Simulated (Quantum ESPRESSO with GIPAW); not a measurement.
## SrMgF4: relaxing the structure ahead of an NMR calculation

Shieldings are sensitive to bond lengths. How much do they change when the atoms of SrMgF4 are relaxed?

The geometry is computed with Quantum ESPRESSO with GIPAW 8.0dev (patched build); DFT, PBEsol, plane-wave PAW (pslibrary 1.0.0 recipes), relaxation.

The database entry behind the starting cell lists a temperature of 473 K, so it need not match the best structure at ambient conditions.

### Step 1. The structure

The structure is orthorhombic, space group Cmc2_1 (No. 36). Conventional cell: a = 3.937 Å, b = 14.488 Å, c = 5.638 Å, α = 90.00°, β = 90.00°, γ = 90.00°. Nearest to Sr lie 9 F at 2.46 to 2.94 Å. Nearest to Mg lie 6 F at 1.93 to 2.02 Å. Nearest to F lie 2 Mg at 1.97 Å and 1 Sr at 2.67 Å. F has 1 Mg at 2.01 Å and 3 Sr at 2.46 to 2.53 Å nearest. Nearest to F lie 2 Mg at 1.93 to 2.02 Å and 2 Sr at 2.76 Å. F has 1 Mg at 1.94 Å and 3 Sr at 2.48 to 2.94 Å nearest. Farther neighbours and most contacts between anions are not listed.

### Step 2. Relaxation

The atoms that the input leaves free are moved downhill until their forces fall under the threshold; the cell stays fixed.

relax.in reads:

```
&control
  calculation = 'relax'
  prefix = 'x'
  outdir = './tmp/'
  pseudo_dir = './'
  nstep = 50
  forc_conv_thr = 6.0d-04
  etot_conv_thr = 1.0d-05
/
&system
  ibrav = 0
  nat = 12
  ntyp = 3
  ecutwfc = 55
  ecutrho = 390
  nbnd = 48
/
&electrons
  conv_thr = 1.0d-08
  mixing_beta = 0.7
  electron_maxstep = 100
/
&ions
/
ATOMIC_SPECIES
  Sr 87.620 Sr.pbesol-spn-kjpaw_psl.1.0.0-gipaw.UPF
  Mg 24.305 Mg.pbesol-spnl-kjpaw_psl.1.0.0-gipaw.UPF
  F 18.998 F.pbesol-n-kjpaw_psl.1.0.0-gipaw.UPF
CELL_PARAMETERS angstrom
  1.96850000 -7.24400000 0.00000000
  1.96850000 7.24400000 0.00000000
  0.00000000 0.00000000 5.63800000
ATOMIC_POSITIONS crystal
  Sr 0.34183000 0.65817000 0.54618000
  Sr 0.65817000 0.34183000 0.04618000
  Mg 0.91650000 0.08350000 0.09480000
  Mg 0.08350000 0.91650000 0.59480000
  F 0.41570000 0.58430000 0.11300000
  F 0.58430000 0.41570000 0.61300000
  F 0.79990000 0.20010000 0.28690000
  F 0.20010000 0.79990000 0.78690000
  F 0.03270000 0.96730000 0.92910000
  F 0.96730000 0.03270000 0.42910000
  F 0.83980000 0.16020000 0.81300000
  F 0.16020000 0.83980000 0.31300000
K_POINTS automatic
  3 3 2 0 0 0
```

Started as:

```bash
$ mpirun -np 4 pw.x -nk 4 -in relax.in > relax.out
```

The log of the run:

```text
using ibrav=0 with symmetry is DISCOURAGED, use correct ibrav instead

     bravais-lattice index     =            0
     lattice parameter (alat)  =      14.1856  a.u.
     unit-cell volume          =    1085.0894 (a.u.)^3
     number of atoms/cell      =           12
     number of atomic types    =            3
     number of electrons       =        96.00
     number of Kohn-Sham states=           48
     kinetic-energy cutoff     =      55.0000  Ry
     charge density cutoff     =     390.0000  Ry
     scf convergence threshold =      1.0E-08
     mixing beta               =       0.7000
     number of iterations used =            8  plain     mixing
     energy convergence thresh.=      1.0E-05
     force convergence thresh. =      6.0E-04
     Exchange-correlation= SLA-PW-PSX-PSC
                           (   1   4  10   8   0   0   0)
     nstep                     =           50

     celldm(1)=  14.185605  celldm(2)=   0.000000  celldm(3)=   0.000000
     celldm(4)=   0.000000  celldm(5)=   0.000000  celldm(6)=   0.000000

     crystal axes: (cart. coord. in units of alat)
               a(1) = (   0.262232  -0.965005   0.000000 )
               a(2) = (   0.262232   0.965005   0.000000 )
               a(3) = (   0.000000   0.000000   0.751062 )

     reciprocal axes: (cart. coord. in units 2 pi/alat)
               b(1) = (  1.906705 -0.518132  0.000000 )
               b(2) = (  1.906705  0.518132 -0.000000 )
               b(3) = ( -0.000000  0.000000  1.331447 )

     PseudoPot. # 1 for Sr read from file:
     ./Sr.pbesol-spn-kjpaw_psl.1.0.0-gipaw.UPF

     PseudoPot. # 2 for Mg read from file:
     ./Mg.pbesol-spnl-kjpaw_psl.1.0.0-gipaw.UPF

     PseudoPot. # 3 for F  read from file:
     ./F.pbesol-n-kjpaw_psl.1.0.0-gipaw.UPF

     atomic species   valence    mass     pseudopotential
     Sr               10.00    87.62000     Sr( 1.00)
     Mg               10.00    24.30500     Mg( 1.00)
     F                 7.00    18.99800     F ( 1.00)

      4 Sym. Ops. (no inversion) found ( 2 have fractional translation)

   Cartesian axes

     site n.     atom                  positions (alat units)
         1        Sr     tau(   1) = (   0.2622324   0.3052696   0.4102153  )
         2        Sr     tau(   2) = (   0.2622324  -0.3052696   0.0346841  )
         3        Mg     tau(   3) = (   0.2622324  -0.8038489   0.0712007  )
         4        Mg     tau(   4) = (   0.2622324   0.8038489   0.4467320  )
         5        F      tau(   5) = (   0.2622324   0.1626998   0.0848701  )
         6        F      tau(   6) = (   0.2622324  -0.1626998   0.4604013  )
         7        F      tau(   7) = (   0.2622324  -0.5788098   0.2154798  )
         8        F      tau(   8) = (   0.2622324   0.5788098   0.5910111  )
         9        F      tau(   9) = (   0.2622324   0.9018934   0.6978122  )
        10        F      tau(  10) = (   0.2622324  -0.9018934   0.3222809  )
        11        F      tau(  11) = (   0.2622324  -0.6558172   0.6106138  )
        12        F      tau(  12) = (   0.2622324   0.6558172   0.2350826  )

     number of k points=     8
                       cart. coord. in units 2pi/alat
        k(    1) = (   0.0000000   0.0000000   0.0000000), wk =   0.1111111
        k(    2) = (   0.0000000   0.0000000  -0.6657236), wk =   0.1111111
        k(    3) = (   0.6355684   0.1727107   0.0000000), wk =   0.4444444
        k(    4) = (   0.6355684   0.1727107  -0.6657236), wk =   0.4444444
        k(    5) = (   1.2711369   0.0000000   0.0000000), wk =   0.2222222
        k(    6) = (   1.2711369   0.0000000  -0.6657236), wk =   0.2222222
        k(    7) = (   0.0000000  -0.3454214   0.0000000), wk =   0.2222222
        k(    8) = (   0.0000000  -0.3454214  -0.6657236), wk =   0.2222222

     Dense  grid:   141211 G-vectors     FFT dimensions: (  90,  90,  72)

     Smooth grid:    59887 G-vectors     FFT dimensions: (  72,  72,  54)

     Check: negative core charge=   -0.000009

     Initial potential from superposition of free atoms

     starting charge      95.9841, renormalised to      96.0000
     Starting wfcs are   58 randomized atomic wfcs

     Self-consistent Calculation

     iteration #  1     ecut=    55.00 Ry     beta= 0.70
     Davidson diagonalization with overlap
     ethr =  1.00E-02,  avg # of iterations =  2.0

     total energy              =   -1265.23286131 Ry
     estimated scf accuracy    <       1.38884514 Ry

     iteration #  2     ecut=    55.00 Ry     beta= 0.70
     Davidson diagonalization with overlap
     ethr =  1.45E-03,  avg # of iterations =  4.1

     total energy              =   -1265.64417352 Ry
     estimated scf accuracy    <       1.42212010 Ry

     iteration #  3     ecut=    55.00 Ry     beta= 0.70
     Davidson diagonalization with overlap
     ethr =  1.45E-03,  avg # of iterations =  2.0

     total energy              =   -1265.91133147 Ry
     estimated scf accuracy    <       0.00802832 Ry

     iteration #  4     ecut=    55.00 Ry     beta= 0.70
     Davidson diagonalization with overlap
     ethr =  8.36E-06,  avg # of iterations =  5.0

     total energy              =   -1265.91932467 Ry
     estimated scf accuracy    <       0.00875802 Ry

     iteration #  5     ecut=    55.00 Ry     beta= 0.70
[...]
Diagonalizing with lowered threshold

[...]
End of self-consistent calculation
     [one-electron energies left out]

!    total energy              =   -1265.92226950 Ry
     total all-electron energy =    -15105.747935 Ry
[...]
The total energy is the sum of the following terms:
     one-electron contribution =    -422.23696687 Ry
     hartree contribution      =     258.52327475 Ry
     xc contribution           =    -147.51383642 Ry
     ewald contribution        =    -464.44225973 Ry
     one-center paw contrib.   =    -490.25248122 Ry

     convergence has been achieved in   6 iterations

     Forces acting on atoms (cartesian axes, Ry/au):

[...]
Total force =     0.001981     Total SCF correction =     0.000019
     Energy error            =      1.5E-05 Ry
     Gradient error          =      8.1E-04 Ry/Bohr

     number of scf cycles    =  12
     number of bfgs steps    =  11

     energy             old  =   -1265.9222540289 Ry
     energy             new  =   -1265.9222695036 Ry

     CASE: energy            _new < energy            _old

     new trust radius        =       0.0020798650 bohr
     new conv_thr            =       0.0000000001 Ry

ATOMIC_POSITIONS (crystal)
[...]
XML data file
     NEW-OLD atomic charge density approx. for the potential

     Check: negative core charge=   -0.000009

     Self-consistent Calculation

[...]
Threshold (ethr) on eigenvalues was too large:
     Diagonalizing with lowered threshold

[...]
total energy              =   -1265.92227546 Ry
[...]
End of self-consistent calculation
     [one-electron energies left out]

!    total energy              =   -1265.92227546 Ry
     total all-electron energy =    -15105.747941 Ry
[...]
The total energy is the sum of the following terms:
     one-electron contribution =    -422.25602194 Ry
     hartree contribution      =     258.53226875 Ry
     xc contribution           =    -147.51416520 Ry
     ewald contribution        =    -464.43185469 Ry
     one-center paw contrib.   =    -490.25250239 Ry

     convergence has been achieved in   6 iterations

     Forces acting on atoms (cartesian axes, Ry/au):

[...]
Total force =     0.001358     Total SCF correction =     0.000012
     Energy error            =      6.0E-06 Ry
     Gradient error          =      6.5E-04 Ry/Bohr

     number of scf cycles    =  13
     number of bfgs steps    =  12

     energy             old  =   -1265.9222695036 Ry
     energy             new  =   -1265.9222754634 Ry

     CASE: energy            _new < energy            _old

     new trust radius        =       0.0015707982 bohr
     new conv_thr            =            1.0E-10 Ry

ATOMIC_POSITIONS (crystal)
[...]
XML data file
     NEW-OLD atomic charge density approx. for the potential

     Check: negative core charge=   -0.000009

     Self-consistent Calculation

     iteration #  1     ecut=    55.00 Ry     beta= 0.70
[...]
Threshold (ethr) on eigenvalues was too large:
     Diagonalizing with lowered threshold

     Davidson diagonalization with overlap
     ethr =  6.65E-10,  avg # of iterations =  5.1

     total energy              =   -1265.92227814 Ry
     estimated scf accuracy    <       0.00000074 Ry

     iteration #  2     ecut=    55.00 Ry     beta= 0.70
     Davidson diagonalization with overlap
     ethr =  7.71E-10,  avg # of iterations =  2.0

     total energy              =   -1265.92227829 Ry
     estimated scf accuracy    <       0.00000006 Ry

     iteration #  3     ecut=    55.00 Ry     beta= 0.70
     Davidson diagonalization with overlap
     ethr =  6.30E-11,  avg # of iterations =  2.4

     total energy              =   -1265.92227830 Ry
     estimated scf accuracy    <       0.00000002 Ry

     iteration #  4     ecut=    55.00 Ry     beta= 0.70
     Davidson diagonalization with overlap
     ethr =  2.42E-11,  avg # of iterations =  2.1

     total energy              =   -1265.92227831 Ry
     estimated scf accuracy    <          4.5E-10 Ry

     iteration #  5     ecut=    55.00 Ry     beta= 0.70
     Davidson diagonalization with overlap
     ethr =  4.67E-13,  avg # of iterations =  4.5

     End of self-consistent calculation
     [one-electron energies left out]

!    total energy              =   -1265.92227831 Ry
     total all-electron energy =    -15105.747944 Ry
     estimated scf accuracy    <          6.1E-11 Ry

     The total energy is the sum of the following terms:
     one-electron contribution =    -422.23259218 Ry
     hartree contribution      =     258.52040309 Ry
     xc contribution           =    -147.51425696 Ry
     ewald contribution        =    -464.44331119 Ry
     one-center paw contrib.   =    -490.25252107 Ry

     convergence has been achieved in   5 iterations

     Forces acting on atoms (cartesian axes, Ry/au):

[...]
atom    8 type  3   force =    -0.00000000    0.00004791    0.00005587
     atom    9 type  3   force =     0.00000000    0.00009462    0.00007033
     atom   10 type  3   force =    -0.00000000   -0.00009462    0.00007033
     atom   11 type  3   force =    -0.00000000   -0.00019222   -0.00009104
     atom   12 type  3   force =     0.00000000    0.00019222   -0.00009104

     Total force =     0.001092     Total SCF correction =     0.000012
     Energy error            =      2.8E-06 Ry
     Gradient error          =      5.2E-04 Ry/Bohr

     bfgs converged in  14 scf cycles and  13 bfgs steps
     (criteria: energy <  1.0E-05 Ry, force <  6.0E-04 Ry/Bohr)

     End of BFGS Geometry Optimization

     Final energy             =   -1265.9222783096 Ry

     File ./tmp/x.bfgs deleted, as requested
Begin final coordinates

ATOMIC_POSITIONS (crystal)
[...]
F                0.2021687317        0.7978312683        0.7866416665
F                0.0351818926        0.9648181074        0.9332469451
F                0.9648181074        0.0351818926        0.4332469451
F                0.8390932769        0.1609067231        0.8083034478
F                0.1609067231        0.8390932769        0.3083034478
End final coordinates

     XML data file, charge density, pseudopotentials, collected wavefunctions

   JOB DONE.
```

It took 4.8 min on 4 MPI ranks of Arm Neoverse V2, shared host; peak memory 1.1 GiB.

Relaxation path:

```
step  energy less that of the first step (eV)  largest force (eV/Å)
   1                                   0.0000                0.3034
   2                                  -0.0091                0.2194
   3                                  -0.0168                0.1374
   4                                  -0.0243                0.0902
   5                                  -0.0277                0.0971
   6                                  -0.0294                0.0842
   7                                  -0.0311                0.0742
   8                                  -0.0328                0.0594
   9                                  -0.0333                0.0559
  10                                  -0.0338                0.0549
  11                                  -0.0342                0.0358
  12                                  -0.0345                0.0211
  13                                  -0.0345                0.0197
  14                                  -0.0346                0.0153
```

The atoms that moved most (Å):

```
atom     dx      dy      dz  length
  F6  0.000  -0.021   0.045   0.050
  F5  0.000   0.021   0.045   0.050
 Sr1  0.000   0.022  -0.042   0.047
 Sr2  0.000  -0.022  -0.042   0.047
 F10  0.000   0.036   0.023   0.043
  F9  0.000  -0.036   0.023   0.043
  F8  0.000  -0.030  -0.001   0.030
  F7  0.000   0.030  -0.001   0.030
```

Final coordinates:

```
Sr Mg F
1.0
     1.96850   -7.24400    0.00000
     1.96850    7.24400    0.00000
     0.00000    0.00000    5.63800
Sr Mg F
2 2 8
Direct
  0.34033 0.65967 0.53869
  0.65967 0.34033 0.03869
  0.91606 0.08394 0.09507
  0.08394 0.91606 0.59507
  0.41426 0.58574 0.12102
  0.58574 0.41426 0.62102
  0.79783 0.20217 0.28664
  0.20217 0.79783 0.78664
  0.03518 0.96482 0.93325
  0.96482 0.03518 0.43325
  0.83909 0.16091 0.80830
  0.16091 0.83909 0.30830
```

The relaxation ends 2.9 meV an atom lower, with a largest force of 0.015 eV/Å.

### Step 3. Shieldings on the relaxed structure

The current that a uniform magnetic field induces gives the shielding at each nucleus.

pw.x and gipaw.x (a patched development version of Quantum ESPRESSO), PBEsol, 65 Ry, mesh 4×4×3.

nmr.in reads:

```
&inputgipaw
  job = 'nmr'
  prefix = 'x'
  tmp_dir = './tmp/'
  restart_mode = 'from_scratch'
  verbosity = 'low'
  q_gipaw = 0.01
  spline_ps = .true.
  conv_threshold = 1.0d-11
  use_nmr_macroscopic_shape = .false.
  pawproj(1) = .true.
  pawproj(2) = .true.
  pawproj(3) = .true.
/
```

Started as:

```bash
$ mpirun -np 4 gipaw.x -in nmr.in > nmr.out
```

The log of the run:

```text
[banner, memory and clock lines left out]
[a note of our patched build left out]

     Parallelizing q-star over 1 images

     IMPORTANT: XC functional enforced from input :
     Exchange-correlation= PBESOL
                           (   1   4  10   8   0   0   0)
     Any further DFT definition will be discarded
     Please, verify this is what you really want

     Check: negative core charge=   -0.000009
[...]
projs nearly linearly dependent: l=0  n1,n2= 1, 2  s=  0.99265140
[...]
alpha_pv=    140.3315 eV

     spline_ps is .false., expect some extrapolation errors

     q-space interpolation up to    78.00 Rydberg

     GIPAW job: nmr
     NMR macroscopic correction: no
[...]
Computing the magnetic susceptibility     isolve=0    ethr=  0.1000E-10
     Starting from scratch
     k-point #    1 of    14      pool #  1    cpu time:       1.2
[...]
End of magnetic susceptibility calculation

     f-sum rule (1st term):
           -80.9966         -0.0000          0.0000
[...]
Atom  4  Mg  pos: (  0.262232  0.803000  0.446938)  Total sigma:         554.38
[...]
Atom  5  F   pos: (  0.262232  0.165487  0.090897)  Total sigma:         321.36
[...]
F       5    anisotropy:    -25.70    eta:    0.8188
[...]
Atom  6  F   pos: (  0.262232 -0.165487  0.466428)  Total sigma:         321.36
[...]
Atom  7  F   pos: (  0.262232 -0.574817  0.215286)  Total sigma:         232.43
[...]
F       7    anisotropy:    -67.32    eta:    0.9642
[...]
Atom  8  F   pos: (  0.262232  0.574817  0.590817)  Total sigma:         232.43
[...]
Atom  9  F   pos: (  0.262232  0.897103  0.700927)  Total sigma:         317.17
[...]
F       9    anisotropy:     32.89    eta:    0.4641
[...]
Atom 10  F   pos: (  0.262232 -0.897103  0.325396)  Total sigma:         317.17
[...]
Atom 11  F   pos: (  0.262232 -0.654453  0.607086)  Total sigma:         263.62
[...]
F      11    anisotropy:    -63.97    eta:    0.2249
[...]
Atom 12  F   pos: (  0.262232  0.654453  0.231555)  Total sigma:         263.62
[...]
```

Wall time 24 min (4 MPI ranks); peak memory 0.7 GiB; 1.6 h of CPU time.

Before and after:

```
site  atom no.  mean bond before (Å)  after (Å)  σ_iso before (ppm)  after (ppm)
  Sr         1                 2.622      2.599              3037.7       3023.5
  Mg         3                 1.973      1.987               551.6        554.4
F(1)         5                 2.203      2.178               325.2        321.4
F(2)         7                 2.380      2.369               237.0        232.4
F(3)         9                 2.367      2.364               317.9        317.2
F(4)        11                 2.459      2.461               259.7        263.6
```

### Step 4. What came out

```json
{"σ_iso of Sr": "3023 ppm", "σ_iso of Mg": "554.4 ppm", "σ_iso of F(1)": "321.4 ppm", "σ_iso of F(2)": "232.4 ppm", "σ_iso of F(3)": "317.2 ppm", "σ_iso of F(4)": "263.6 ppm"}
```

**Reading.** The largest change of shielding is -14.2 ppm, on Sr. The largest move of an atom is 0.050 Å in the cell's frame. The scalar-relativistic files are used with non-relativistic response operators, which weighs most on the heavy atoms' own shieldings. This build of gipaw.x prints that it is not audited and that its numbers are no references by themselves. The session's other runs are not shown; 0 of its 7 runs failed.

[Banner, clock, file and message-heading lines were taken out of the pw.x and gipaw.x logs.]

[Logs are printed without paths, hosts, clocks, repeated set-up lines and the standing remarks that a program may print on its own settings, such as how far it seeks lower states.]

[Hosts, paths, dates, database ids (printed as entryN), source tags and the programs' standing remarks are cut or masked in the printed files.]
